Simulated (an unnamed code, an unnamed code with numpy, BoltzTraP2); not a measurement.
# Cu2O (Cuprite): band edges, effective masses and transport, part 2 of 2

How do electrons and holes move in Cu2O (Cuprite)? Find the band edges, their curvature and the transport coefficients against doping.

unnamed code; DFT PBEsol, scalar-relativistic, plane waves, PAW.

So far, gap on the ground-state mesh (eV): step 2 (a first look on a coarse mesh) 0.498; step 5 (k-mesh 8×8×8, smearing width 0.01 eV, other band count) 0.498. Also hole density-of-states mass at 300 K (m_e): step 6 (Boltzmann transport at constant relaxation time) 3.73.

The database entry behind the starting cell differs from later determinations by our own check (0.1 to 0.3 % short, probably kX units), so it need not match the best structure at ambient conditions.

**7. The same bands in BoltzTraP2 (continued)**

Resolved: 1.6 or more steps of the interpolation mesh to the thermal or Fermi wavevector, and some 400 points in the thermal shell; interpolated between the rows of .condtens and .halltens to the stated doping; x, y and z agree. Transport, by row, the first 40 of 48 rows:

| T (K) | doping (cm^-3, + holes) | mu - E_VBM (eV) | S x (uV/K) | sigma/tau x (1/(Ω m s)) | kappa_e/tau x (W/(m K s)) | R_H xyz, B along z (cm³/C) | resolved by the mesh |
| --- | --- | --- | --- | --- | --- | --- | --- |
| 200 | -1.00e21 | 0.8709 | -21.3 | 2.73e19 | 1.31e14 | -0.00621 | yes |
| 200 | -3.00e20 | 0.669 | -42 | 8.86e18 | 4.12e13 | -0.0206 | yes |
| 200 | -1.00e20 | 0.5776 | -82.3 | 2.96e18 | 1.32e13 | -0.063 | no |
| 200 | -3.00e19 | 0.5272 | -157.5 | 9.11e17 | 3.50e12 | -0.204 | no |
| 200 | -1.00e19 | 0.4991 | -244.7 | 2.99e17 | 1.11e12 | -0.619 | yes |
| 200 | -1.00e18 | 0.4549 | -438.3 | 2.94e16 | 1.09e11 | -6.29 | yes |
| 200 | 1.00e18 | 0.0802 | 595.9 | 1.83e16 | 6.85e10 | 12.8 | yes |
| 200 | 1.00e19 | 0.0399 | 398.5 | 1.82e17 | 6.89e11 | 1.29 | yes |
| 200 | 3.00e19 | 0.0196 | 306 | 5.45e17 | 2.08e12 | 0.436 | yes |
| 200 | 1.00e20 | -0.006 | 209.6 | 1.80e18 | 7.10e12 | 0.135 | yes |
| 200 | 3.00e20 | -0.0379 | 132.4 | 5.31e18 | 2.20e13 | 0.0452 | yes |
| 200 | 1.00e21 | -0.0968 | 73.2 | 1.68e19 | 7.77e13 | 0.0112 | yes |
| 400 | -1.00e21 | 0.8682 | -39.1 | 2.72e19 | 2.59e14 | -0.00624 | yes |
| 400 | -3.00e20 | 0.6637 | -79 | 8.72e18 | 7.68e13 | -0.0208 | yes |
| 400 | -1.00e20 | 0.5665 | -144.3 | 2.96e18 | 2.39e13 | -0.0625 | yes |
| 400 | -3.00e19 | 0.5023 | -235.2 | 8.95e17 | 6.75e12 | -0.207 | yes |
| 400 | -1.00e19 | 0.4577 | -326.2 | 2.98e17 | 2.20e12 | -0.622 | yes |
| 400 | -1.00e18 | 0.3754 | -517.5 | 3.01e16 | 3.19e11 | -6.13 | yes |
| 400 | 1.00e18 | 0.1939 | 675.9 | 1.76e16 | 3.04e11 | 12.1 | yes |
| 400 | 1.00e19 | 0.1143 | 493.4 | 1.74e17 | 1.31e12 | 1.25 | yes |
| 400 | 3.00e19 | 0.0755 | 399.6 | 5.21e17 | 3.90e12 | 0.417 | yes |
| 400 | 1.00e20 | 0.0308 | 298.5 | 1.73e18 | 1.30e13 | 0.125 | yes |
| 400 | 3.00e20 | -0.0159 | 210.7 | 5.12e18 | 3.96e13 | 0.0405 | yes |
| 400 | 1.00e21 | -0.0858 | 126.5 | 1.65e19 | 1.34e14 | 0.0108 | yes |
| 600 | -1.00e21 | 0.8639 | -57.8 | 2.71e19 | 3.78e14 | -0.00624 | yes |
| 600 | -3.00e20 | 0.6542 | -112.6 | 8.61e18 | 1.09e14 | -0.0208 | yes |
| 600 | -1.00e20 | 0.5469 | -188 | 2.93e18 | 3.43e13 | -0.0624 | yes |
| 600 | -3.00e19 | 0.466 | -282.6 | 8.87e17 | 1.09e13 | -0.207 | yes |
| 600 | -1.00e19 | 0.4046 | -360.9 | 3.05e17 | 6.57e12 | -0.59 | yes |
| 600 | -1.00e18 | 0.32 | -231.2 | 7.90e16 | 1.37e13 | -1.27 | yes |
| 600 | 1.00e18 | 0.2854 | 84.3 | 6.60e16 | 1.62e13 | 0.167 | yes |
| 600 | 1.00e19 | 0.2029 | 500.2 | 1.75e17 | 7.70e12 | 1 | yes |
| 600 | 3.00e19 | 0.1464 | 448.6 | 4.98e17 | 7.33e12 | 0.377 | yes |
| 600 | 1.00e20 | 0.0818 | 351.4 | 1.64e18 | 1.82e13 | 0.114 | yes |
| 600 | 3.00e20 | 0.0182 | 260.8 | 4.88e18 | 5.30e13 | 0.0371 | yes |
| 600 | 1.00e21 | -0.0663 | 168.2 | 1.57e19 | 1.76e14 | 0.0102 | yes |
| 800 | -1.00e21 | 0.8575 | -76 | 2.70e19 | 4.90e14 | -0.00626 | yes |
| 800 | -3.00e20 | 0.6404 | -141 | 8.52e18 | 1.41e14 | -0.0208 | yes |
| 800 | -1.00e20 | 0.5207 | -219.1 | 2.91e18 | 5.09e13 | -0.0618 | yes |
| 800 | -3.00e19 | 0.4254 | -285.8 | 9.51e17 | 3.73e13 | -0.181 | yes |

Where its mesh resolves the carriers it lies within 2 µV/K of the own sums, in the mean over directions.

**8. Transport again, with the gap or the interpolation changed**

A gap that is too small overstates the minority carriers when hot, so the conduction bands are shifted up rigidly.

This step: DFT PBEsol, scalar-relativistic, plane waves, PAW (unnamed code with numpy post-processing).

Numbers from this step:

```
gap used : 2 eV
```

Mean of the diagonal. Seebeck coefficient against n-type doping:

| n-type doping (cm^-3) | 300 K (μV/K) | 600 K (μV/K) | 900 K (μV/K) |
| --- | --- | --- | --- |
| 1.0e17 | -686 | -773 | -825 |
| 1.0e18 | -487 | -574 | -627 |
| 3.0e18 | -393 | -480 | -532 |
| 1.0e19 | -292 | -377 | -429 |
| 3.0e19 | -203 | -284 | -336 |
| 1.0e20 | -116 | -188 | -236 |
| 3.0e20 | -60.6 | -113 | -154 |
| 1.0e21 | -29.2 | -57.7 | -84.7 |

Mean of the diagonal. The Seebeck coefficient by p-type doping:

```csv
p-type doping (cm^-3),300 K (μV/K),600 K (μV/K),900 K (μV/K)
1.0e17,851,945,998
1.0e18,653,747,800
3.0e18,558,652,706
1.0e19,455,548,602
3.0e19,361,454,507
1.0e20,261,352,404
3.0e20,177,260,311
1.0e21,100,168,214
```

Settings: bands on 12×12×12 points, 599 star functions (5 a point), sums on 77×77×77; conduction bands shifted by 1.50 eV, to a gap of 2.00 eV (a typed value near the measured gaps).

For p-type 1e18 cm⁻³ at 900 K the Seebeck coefficient goes from -58 to 800 µV/K.

**9. Outcome**

```
gap                                                      : 0.498 eV, direct
valence-band maximum                                     : Γ
conduction-band minimum                                  : Γ
electron masses (mₑ)                                     : 0.94, 0.94, 0.94
hole masses along [100], from the top branch down (mₑ)   : 3.27, 3.27, 0.13
hole masses along [111], from the top branch down (mₑ)   : 3.04, 0.25, 0.25
Seebeck coefficient at 300 K, n-type 1e19 cm⁻³ (x, y, z) : -292, -292, -292 µV/K
Seebeck coefficient at 300 K, p-type 1e19 cm⁻³ (x, y, z) : 455, 455, 455 µV/K
```

What this shows: Cu2O (Cuprite) has a direct gap of 0.50 eV at this level, from Γ to Γ, with conductivity masses of 0.94 mₑ (from the curvature) for electrons and 1.6 mₑ (thermal average) for holes. The conduction valley is nearly isotropic. The valence top is 3-fold degenerate, so holes have several branches whose masses depend on direction. At 1e20 cm⁻³ and 300 K the power factor over τ is larger for holes, by a factor of 3.0; equal relaxation times are assumed, which favours heavy bands. At low doping and high temperature, carriers excited across this gap cut the Seebeck coefficient and raise the Lorenz number. BoltzTraP2 and the finer own interpolation differ by 0 µV/K in the median over 12 shared points, 2 at most. Between 1e17 and 1e18 cm⁻³ the Seebeck coefficient of holes falls by 192 µV/K, the (k/e) ln 10 = 198 µV/K a decade of a non-degenerate gas. Semilocal functionals usually give gaps that are too small, and light masses that are too light along with them. The cell is held at the given size, where this functional leaves a pressure of -3.3 GPa; gaps, masses and elastic constants belong to that cell. Without spin–orbit coupling the valence top is threefold; the coupling would split off one band and change the heavy-hole masses. Heavy hole masses rest on level differences of a few meV, which the changing plane-wave count disturbs at this cutoff; they can be off by a quarter.

Computed beside measured:

| quantity | measured | PBEsol |
| --- | --- | --- |
| band gap (direct gap) (eV) | 2.17 | 0.50 (-1.67 eV) |
| effective mass (band mass at the minimum) (m_e) | 0.985 | 0.94 (-4.6 %) |

Measured values from arxiv:2103.03167 (2021) and arxiv:1705.09521 (2017).

**Verdict.** The band gap is off by -1.67 eV: a clear miss. Local and semilocal functionals usually give gaps below the measured ones. Zero-point and thermal motion shift the measured gap. The effective mass is off by -4.6 %: good agreement.

Wall times in the study that this comes from, which may hold more runs than are used here (PBEsol, Cu2O, 6 atoms), all on 4 threads of Arm Neoverse V2, shared host:

| program | run | k-mesh | cutoff | dense mesh | wall time |
| --- | --- | --- | --- | --- | --- |
| unnamed code | SCF | 8×8×8 | 420 eV | – | 2.3 s |
| unnamed code | SCF, dense-mesh levels and bands, from a saved state | 8×8×8 | 420 eV | 12×12×12 | 5.5 s |
| BoltzTraP2 | BoltzTraP2 interpolation and integration | – | – | 12×12×12 | 5 s |

[Launcher and loader lines and one remark on files are left out of these logs.]

[Logs are printed without paths, hosts, clocks, repeated set-up lines and the standing remarks that a program may print on its own settings, such as how far it seeks lower states.]

[Hosts, paths, dates, database ids (printed as entryN), source tags and the programs' standing remarks are cut or masked in the printed files.]
